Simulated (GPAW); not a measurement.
# AlN: convergence and level of theory in optics

Aim: to see which settings the spectrum of AlN depends on, and what each costs.

Program: GPAW 26.7.0. Level of theory: DFT, PBE, plane-wave PAW (GPAW data sets), scalar-relativistic, RPA, optical limit. Results are calculated unless marked as measured.

### 1. The starting structure

It takes space group F-43m (No. 216, cubic). Conventional cell: a = 4.368 Å, b = 4.368 Å, c = 4.368 Å, α = 90.00°, β = 90.00°, γ = 90.00°. Al has 4 N at 1.89 Å nearest. N has 4 Al at 1.89 Å nearest. Farther neighbours and most contacts between anions are not listed.

Coordinates:

```
Al N
1.0
     0.00000    2.18399    2.18399
     2.18399    0.00000    2.18399
     2.18399    2.18399    0.00000
Al N
1 1
Direct
  0.00000 0.00000 0.00000
  0.25000 0.25000 0.25000
```

### 2. Bands for the response

The response needs many more empty bands than the density does.

This step: DFT, PBE, plane-wave PAW (GPAW data sets), scalar-relativistic, bands at fixed density (GPAW 26.7.0).

The input, nscf.py:

```python
from ase.dft.bandgap import bandgap
from gpaw import GPAW, FermiDirac

calc = GPAW('gs.gpw').fixed_density(kpts={'size': (16, 16, 16), 'gamma': True}, nbands=25, convergence={'bands': 19},
                                    occupations=FermiDirac(0.001), txt='nscf.txt')
print('gap (eV)', bandgap(calc, output=None)[0])
print('direct gap (eV)', bandgap(calc, direct=True, output=None)[0])
print('top band over the Fermi level (eV)', min(calc.get_eigenvalues(kpt=k)[18] for k in range(len(calc.get_ibz_k_points()))) - calc.get_fermi_level())
calc.write('full.gpw', mode='all')
```

The run is started by

```bash
OMP_NUM_THREADS=1 python nscf.py
```

Numbers of over 12 decimals in the logs are rounded to 6 here.

Log:

```text
Diagonalizing LCAO Hamiltonian
Converting LCAO to pw mode
convergence criteria:
- Maximum integral of absolute [eigenst]ate change: 4e-08 eV^2 / valence electron
maximum number of iterations: 150

SCF iterations
|iter     |      energy | eigst |  dens |
|iter:   1||             | +3.22 |       |
|iter:   2||             | +1.48 |       |
|iter:   3||             | -0.99 |       |
|iter:   4||             | -2.74 |       |
|iter:   5||             | -4.73 |       |
|iter:   6||             | -6.27 |       |
|iter:   7||             | -7.48c|       |
SCF steps: 7
  __  _  _
 | _ |_)|_||  |
 |__||  | ||/\| - 26.7.0

Versions:
  Python: 3.12.14
  ASE:    3.29.0
  Numpy:  2.5.5
  Scipy:  1.18.1
  Libxc:  7.0.0

Input parameters:
  mode=PW(ecut=550.0),
  convergence={'bands': 19},
  gpts=array([18, 18, 18]),
  kpts=MonkhorstPack(size=(16, 16, 16), gamma=True),
  maxiter=150,
  nbands=25,
  occupations=Occupations(name='fermi-dirac', width=0.001, fixmagmom=False),
  parallel={},
  xc=XC(name='PBE')

--- standard output ---
gap (eV) 3.287599
direct gap (eV) 4.150306
top band over the Fermi level (eV) 35.416421
```

It took 37 s on 1 thread of Arm Neoverse V1, shared host; peak memory 0.21 GiB.

Numbers from this step:

| Quantity | Value |
| --- | --- |
| gap on the k-mesh | 3.288 eV |
| direct gap on the mesh | 4.150 eV |

### 3. Dielectric function, RPA

Local fields let the induced charge screen the field inside the cell, which as a rule lowers ε, most along directions where the density is uneven.

This step: DFT, PBE, plane-wave PAW (GPAW data sets), scalar-relativistic, RPA, optical limit (GPAW 26.7.0).

The input, df.py:

```python
from gpaw.response.df import DielectricFunction

df = DielectricFunction('full.gpw', frequencies={'type': 'nonlinear', 'domega0': 0.03, 'omega2': 8},
                        ecut=70,
                        eta=0.12,
                        nbands=19,
                        txt='df.txt')
for direction in ['x']:
    df.get_dielectric_function(xc='RPA', direction=direction, filename=f'df_{direction}.csv')
```

The run is started by

```bash
OMP_NUM_THREADS=1 python df.py
```

Log:

```text
Using integrator: PointIntegrator
NonLinearFrequencyDescriptor(from 0.000 to 60.499 eV, 489 points)
Nonperiodic BCs:  [False False False]
Using integrator: PointIntegrator
NonLinearFrequencyDescriptor(from 0.000 to 60.499 eV, 489 points)
Nonperiodic BCs:  [False False False]

Calculating chi0 body with:
    Ground state adapter containing:
    Number of spins: 1
    Number of kpoints: 4096
    Number of irreducible kpoints: 145
    Number of completely occupied states: 4
    Number of partially occupied states: 4

    Linear response parametrization:
    q_c: [0.0, 0.0, 0.0]
[...]
Calculating chi0 optical extensions with:
    Ground state adapter containing:
    Number of spins: 1
    Number of kpoints: 4096
    Number of irreducible kpoints: 145
    Number of completely occupied states: 4
    Number of partially occupied states: 4

    Linear response parametrization:
    Number of frequency points: 489
    Planewave cutoff: 70.0
    Number of bands: 19
    Number of planewaves: 27
    Broadening (eta): 0.12
Integrating chi0 head and wings.

Symmetries of q_c:
    Direct symmetries (Uq -> q): 24
    Indirect symmetries (TUq -> q): 24
In total 48 allowed symmetries.

145 groups of equivalent kpoints. 96.4599609375% reduction.

Integral kind: spectral function wings
```

The job ended after 5.8 s (1 thread; peak memory 0.23 GiB).

Numbers from this step:

| Quantity | Value |
| --- | --- |
| electronic dielectric constant ε∞, mean over x, y and z (by symmetry where fewer were run) | 4.362 |
| main peak of Im epsilon, first axis | 8.037 eV |

Values under the direct gap are tails of Lorentzian lines. Im ε, E ∥ x against photon energy; read off at these points:

| photon energy (eV) | Im ε, E ∥ x |
| --- | --- |
| 0.000 | 0 |
| 0.250 | 0.00304 |
| 0.500 | 0.00612 |
| 0.750 | 0.00931 |
| 1.000 | 0.0127 |
| 1.250 | 0.0162 |
| 1.500 | 0.0201 |
| 1.750 | 0.0244 |
| 2.000 | 0.0292 |
| 2.250 | 0.0348 |
| 2.500 | 0.0413 |
| 2.750 | 0.0492 |
| 3.000 | 0.0591 |
| 3.250 | 0.0721 |
| 3.500 | 0.0906 |
| 3.750 | 0.121 |
| 4.000 | 0.200 |
| 4.250 | 0.358 |
| 4.500 | 0.804 |
| 4.750 | 0.873 |
| 5.000 | 1.24 |
| 5.250 | 2.22 |
| 5.500 | 2.25 |
| 5.750 | 3.39 |
| 6.000 | 3.61 |
| 6.250 | 4.32 |
| 6.500 | 4.06 |
| 6.750 | 5.50 |
| 6.930 | 6.72 |
| 7.000 | 6.56 |
| 7.250 | 6.01 |
| 7.500 | 6.97 |
| 7.750 | 7.14 |
| 8.000 | 7.28 |
| 8.250 | 5.52 |
| 8.500 | 4.42 |
| 8.750 | 2.87 |
| 9.000 | 2.46 |
| 9.250 | 3.11 |
| 9.500 | 4.16 |
| 9.750 | 3.97 |
| 9.957 | 4.59 |
| 10.000 | 4.51 |
| 10.250 | 3.51 |
| 10.500 | 4.12 |
| 10.750 | 3.70 |
| 11.000 | 4.27 |
| 11.177 | 4.62 |
| 11.250 | 4.61 |
| 11.500 | 4.23 |
| 11.750 | 4.17 |
| 12.000 | 3.69 |
| 12.250 | 4.39 |
| 12.500 | 4.27 |
| 12.750 | 4.45 |
| 13.000 | 4.92 |
| 13.250 | 4.15 |
| 13.500 | 3.38 |
| 13.750 | 3.38 |

The most distinct maxima of the Im ε, E ∥ x lie at 8.03, 9.96, 11.18 and 13.00 eV, the highest at 8.03 eV. 

### 4. Scissors of 2 eV

The gap is opened by hand; the transitions move up and the static response falls.

df.py, as its differences from that of step 3:

```diff
@@ -6,2 +6,3 @@
                         nbands=19,
+                        eshift=2,
                         txt='df.txt')
```

The run is started by

```bash
OMP_NUM_THREADS=1 python df.py
```

Log:

```text
Using integrator: PointIntegrator
NonLinearFrequencyDescriptor(from 0.000 to 60.499 eV, 489 points)
Nonperiodic BCs:  [False False False]
Using integrator: PointIntegrator
NonLinearFrequencyDescriptor(from 0.000 to 60.499 eV, 489 points)
Nonperiodic BCs:  [False False False]

Calculating chi0 body with:
    Ground state adapter containing:
    Number of spins: 1
    Number of kpoints: 4096
    Number of irreducible kpoints: 145
    Number of completely occupied states: 4
    Number of partially occupied states: 4

    Linear response parametrization:
    q_c: [0.0, 0.0, 0.0]
[...]
Calculating chi0 optical extensions with:
    Ground state adapter containing:
    Number of spins: 1
    Number of kpoints: 4096
    Number of irreducible kpoints: 145
    Number of completely occupied states: 4
    Number of partially occupied states: 4

    Linear response parametrization:
    Number of frequency points: 489
    Planewave cutoff: 70.0
    Number of bands: 19
    Number of planewaves: 27
    Broadening (eta): 0.12
Integrating chi0 head and wings.

Symmetries of q_c:
    Direct symmetries (Uq -> q): 24
    Indirect symmetries (TUq -> q): 24
In total 48 allowed symmetries.

145 groups of equivalent kpoints. 96.4599609375% reduction.

Integral kind: spectral function wings
```

Run time: 5.8 s. Hardware: 1 thread; peak memory 0.24 GiB.

This step gave:

```
electronic dielectric constant ε∞, mean over x, y and z (by symmetry where fewer were run) : 3.758
main peak of Im epsilon, first axis                                                        : 10.03 eV
```

The runs together. Im ε against photon energy; read off at these points:

| photon energy (eV) | base run | scissors of 2 eV |
| --- | --- | --- |
| 0.00 | 0 | 0 |
| 0.50 | 0.00612 | 0.00296 |
| 1.00 | 0.0127 | 0.00602 |
| 1.50 | 0.0201 | 0.00931 |
| 2.00 | 0.0292 | 0.0129 |
| 2.50 | 0.0413 | 0.0171 |
| 3.00 | 0.0591 | 0.0221 |
| 3.50 | 0.0906 | 0.0284 |
| 4.00 | 0.200 | 0.0365 |
| 4.50 | 0.804 | 0.0477 |
| 5.00 | 1.24 | 0.0648 |
| 5.50 | 2.25 | 0.0959 |
| 6.00 | 3.61 | 0.206 |
| 6.50 | 4.06 | 0.802 |
| 6.93 | 6.72 | 1.12 |
| 7.00 | 6.56 | 1.26 |
| 7.50 | 6.97 | 2.27 |
| 8.00 | 7.28 | 3.60 |
| 8.50 | 4.42 | 4.11 |
| 9.00 | 2.46 | 6.60 |
| 9.50 | 4.16 | 6.98 |
| 10.00 | 4.51 | 7.31 |
| 10.50 | 4.12 | 4.43 |
| 11.00 | 4.27 | 2.49 |
| 11.18 | 4.62 | 2.85 |
| 11.50 | 4.23 | 4.17 |
| 12.00 | 3.69 | 4.51 |
| 12.50 | 4.27 | 4.15 |
| 13.00 | 4.92 | 4.29 |
| 13.17 | 4.45 | 4.61 |
| 13.50 | 3.38 | 4.28 |

ε∞ goes from 4.36 to 3.76 and the main peak goes from 8.04 to 10.0 eV, at about the same cost with the bands' step included (this step alone took 5.8 s, against 5.8 s).

### 5. Scissors of 3 eV

A scissors shift moves all empty bands up rigidly, as a cheap stand-in for the quasiparticle correction.

df.py, as its differences from that of step 4:

```diff
@@ -6,3 +6,3 @@
                         nbands=19,
-                        eshift=2,
+                        eshift=3,
                         txt='df.txt')
```

The run is started by

```bash
OMP_NUM_THREADS=1 python df.py
```

Log:

```text
Using integrator: PointIntegrator
NonLinearFrequencyDescriptor(from 0.000 to 60.499 eV, 489 points)
Nonperiodic BCs:  [False False False]
Using integrator: PointIntegrator
NonLinearFrequencyDescriptor(from 0.000 to 60.499 eV, 489 points)
Nonperiodic BCs:  [False False False]

Calculating chi0 body with:
    Ground state adapter containing:
    Number of spins: 1
    Number of kpoints: 4096
    Number of irreducible kpoints: 145
    Number of completely occupied states: 4
    Number of partially occupied states: 4

    Linear response parametrization:
    q_c: [0.0, 0.0, 0.0]
[...]
Calculating chi0 optical extensions with:
    Ground state adapter containing:
    Number of spins: 1
    Number of kpoints: 4096
    Number of irreducible kpoints: 145
    Number of completely occupied states: 4
    Number of partially occupied states: 4

    Linear response parametrization:
    Number of frequency points: 489
    Planewave cutoff: 70.0
    Number of bands: 19
    Number of planewaves: 27
    Broadening (eta): 0.12
Integrating chi0 head and wings.

Symmetries of q_c:
    Direct symmetries (Uq -> q): 24
    Indirect symmetries (TUq -> q): 24
In total 48 allowed symmetries.

145 groups of equivalent kpoints. 96.4599609375% reduction.

Integral kind: spectral function wings
```

Elapsed: 5.8 s, on 1 thread; peak memory 0.24 GiB.

Numbers from this step:

| Quantity | Value |
| --- | --- |
| electronic dielectric constant ε∞, mean over x, y and z (by symmetry where fewer were run) | 3.536 |
| main peak of Im epsilon, first axis | 11.03 eV |

The runs together. The Im ε by photon energy; read off at these points:

| photon energy (eV) | base run | scissors of 3 eV |
| --- | --- | --- |
| 0.00 | 0 | 0 |
| 0.50 | 0.00612 | 0.00220 |
| 1.00 | 0.0127 | 0.00446 |
| 1.50 | 0.0201 | 0.00685 |
| 2.00 | 0.0292 | 0.00945 |
| 2.50 | 0.0413 | 0.0123 |
| 3.00 | 0.0591 | 0.0156 |
| 3.50 | 0.0906 | 0.0196 |
| 4.00 | 0.200 | 0.0243 |
| 4.50 | 0.804 | 0.0303 |
| 5.00 | 1.24 | 0.0383 |
| 5.50 | 2.25 | 0.0494 |
| 6.00 | 3.61 | 0.0664 |
| 6.50 | 4.06 | 0.0972 |
| 6.93 | 6.72 | 0.173 |
| 7.00 | 6.56 | 0.207 |
| 7.50 | 6.97 | 0.800 |
| 8.00 | 7.28 | 1.27 |
| 8.50 | 4.42 | 2.27 |
| 9.00 | 2.46 | 3.60 |
| 9.50 | 4.16 | 4.12 |
| 10.00 | 4.51 | 6.60 |
| 10.50 | 4.12 | 7.02 |
| 11.00 | 4.27 | 7.31 |
| 11.18 | 4.62 | 6.29 |
| 11.50 | 4.23 | 4.43 |
| 12.00 | 3.69 | 2.50 |
| 12.50 | 4.27 | 4.16 |
| 13.00 | 4.92 | 4.58 |
| 13.50 | 3.38 | 4.15 |

ε∞ goes from 4.36 to 3.54 and the main peak goes from 8.04 to 11.0 eV, at about the same cost with the bands' step included (this step alone took 5.8 s, against 5.8 s).

### 6. ALDA kernel

ALDA on top of RPA lets exchange and correlation respond too.

This step: DFT, PBE, plane-wave PAW (GPAW data sets), scalar-relativistic, linear-response TDDFT with the ALDA kernel, optical limit (GPAW 26.7.0).

The input, df.py:

```python
from gpaw.response.df import DielectricFunction

df = DielectricFunction('full.gpw', frequencies={'type': 'nonlinear', 'domega0': 0.03, 'omega2': 8},
                        ecut=70,
                        eta=0.12,
                        nbands=19,
                        txt='df.txt')
for direction in ['x']:
    df.get_dielectric_function(xc='ALDA', direction=direction, filename=f'df_{direction}.csv')
```

The run is started by

```bash
OMP_NUM_THREADS=1 python df.py
```

Log:

```text
Using integrator: PointIntegrator
NonLinearFrequencyDescriptor(from 0.000 to 60.499 eV, 489 points)
Nonperiodic BCs:  [False False False]
Using integrator: PointIntegrator
NonLinearFrequencyDescriptor(from 0.000 to 60.499 eV, 489 points)
Nonperiodic BCs:  [False False False]

Calculating chi0 body with:
    Ground state adapter containing:
    Number of spins: 1
    Number of kpoints: 4096
    Number of irreducible kpoints: 145
    Number of completely occupied states: 4
    Number of partially occupied states: 4

    Linear response parametrization:
    q_c: [0.0, 0.0, 0.0]
[...]
Calculating chi0 optical extensions with:
    Ground state adapter containing:
    Number of spins: 1
    Number of kpoints: 4096
    Number of irreducible kpoints: 145
    Number of completely occupied states: 4
    Number of partially occupied states: 4

    Linear response parametrization:
    Number of frequency points: 489
    Planewave cutoff: 70.0
    Number of bands: 19
    Number of planewaves: 27
    Broadening (eta): 0.12
Integrating chi0 head and wings.

Symmetries of q_c:
    Direct symmetries (Uq -> q): 24
    Indirect symmetries (TUq -> q): 24
In total 48 allowed symmetries.

145 groups of equivalent kpoints. 96.4599609375% reduction.

Integral kind: spectral function wings
```

Wall time 6.3 s (1 thread); peak memory 0.36 GiB.

Numbers from this step:

* electronic dielectric constant ε∞, mean over x, y and z (by symmetry where fewer were run): 4.561
* main peak of Im epsilon, first axis: 7.564 eV

The Im ε has structure finer than the step of the table below, so its rows give means over 0.5 eV, whole bins alone (the curve runs from 0 to 14.0 eV). Peaks (eV: height): base run 8.03: 7.40, 9.96: 4.59, 11.18: 4.62, 13.00: 4.92; ALDA kernel 6.87: 7.65, 7.55: 7.70, 9.96: 4.47, 11.18: 4.96, 12.92: 5.18.

The runs together. Table of Im ε by photon energy; means over each step:

| photon energy (eV) | base run | ALDA kernel |
| --- | --- | --- |
| 0.5 | 0.00614 | 0.00678 |
| 1.0 | 0.0127 | 0.0140 |
| 1.5 | 0.0202 | 0.0224 |
| 2.0 | 0.0293 | 0.0326 |
| 2.5 | 0.0415 | 0.0463 |
| 3.0 | 0.0596 | 0.0668 |
| 3.5 | 0.0926 | 0.104 |
| 4.0 | 0.220 | 0.250 |
| 4.5 | 0.697 | 0.800 |
| 5.0 | 1.42 | 1.67 |
| 5.5 | 2.47 | 2.97 |
| 6.0 | 3.62 | 4.33 |
| 6.5 | 4.48 | 5.35 |
| 7.0 | 6.25 | 7.04 |
| 7.5 | 6.82 | 7.27 |
| 8.0 | 6.85 | 6.77 |
| 8.5 | 4.21 | 4.06 |
| 9.0 | 2.72 | 2.75 |
| 9.5 | 3.85 | 3.91 |
| 10.0 | 4.12 | 4.00 |
| 10.5 | 3.86 | 3.90 |
| 11.0 | 4.24 | 4.55 |
| 11.5 | 4.29 | 4.53 |
| 12.0 | 3.95 | 4.18 |
| 12.5 | 4.30 | 4.58 |
| 13.0 | 4.66 | 4.84 |
| 13.5 | 3.54 | 3.55 |

ε∞ goes from 4.36 to 4.56 and the main peak goes from 8.04 to 7.56 eV, at about the same cost with the bands' step included (this step alone took 6.3 s, against 5.8 s).

### 7. ALDA kernel with scissors of 0.5 eV

df.py, as its differences from that of step 6:

```diff
@@ -6,2 +6,3 @@
                         nbands=19,
+                        eshift=0.5,
                         txt='df.txt')
```

The run is started by

```bash
OMP_NUM_THREADS=1 python df.py
```

Log:

```text
Using integrator: PointIntegrator
NonLinearFrequencyDescriptor(from 0.000 to 60.499 eV, 489 points)
Nonperiodic BCs:  [False False False]
Using integrator: PointIntegrator
NonLinearFrequencyDescriptor(from 0.000 to 60.499 eV, 489 points)
Nonperiodic BCs:  [False False False]

Calculating chi0 body with:
    Ground state adapter containing:
    Number of spins: 1
    Number of kpoints: 4096
    Number of irreducible kpoints: 145
    Number of completely occupied states: 4
    Number of partially occupied states: 4

    Linear response parametrization:
    q_c: [0.0, 0.0, 0.0]
[...]
Calculating chi0 optical extensions with:
    Ground state adapter containing:
    Number of spins: 1
    Number of kpoints: 4096
    Number of irreducible kpoints: 145
    Number of completely occupied states: 4
    Number of partially occupied states: 4

    Linear response parametrization:
    Number of frequency points: 489
    Planewave cutoff: 70.0
    Number of bands: 19
    Number of planewaves: 27
    Broadening (eta): 0.12
Integrating chi0 head and wings.

Symmetries of q_c:
    Direct symmetries (Uq -> q): 24
    Indirect symmetries (TUq -> q): 24
In total 48 allowed symmetries.

145 groups of equivalent kpoints. 96.4599609375% reduction.

Integral kind: spectral function wings
```

Wall time 6.4 s (1 thread); peak memory 0.36 GiB.

This step gave:

| Item | Value |
| --- | --- |
| electronic dielectric constant ε∞, mean over x, y and z (by symmetry where fewer were run) | 4.364 |
| main peak of Im epsilon, first axis | 8.060 eV |

(Continued in part 2 of 2.)

[Machine, clock and banner lines and Python warnings are left out of the logs.]

[Logs are printed without paths, hosts, clocks, repeated set-up lines and the standing remarks that a program may print on its own settings, such as how far it seeks lower states.]

[Hosts, paths, dates, database ids (printed as entryN), source tags and the programs' standing remarks are cut or masked in the printed files.]
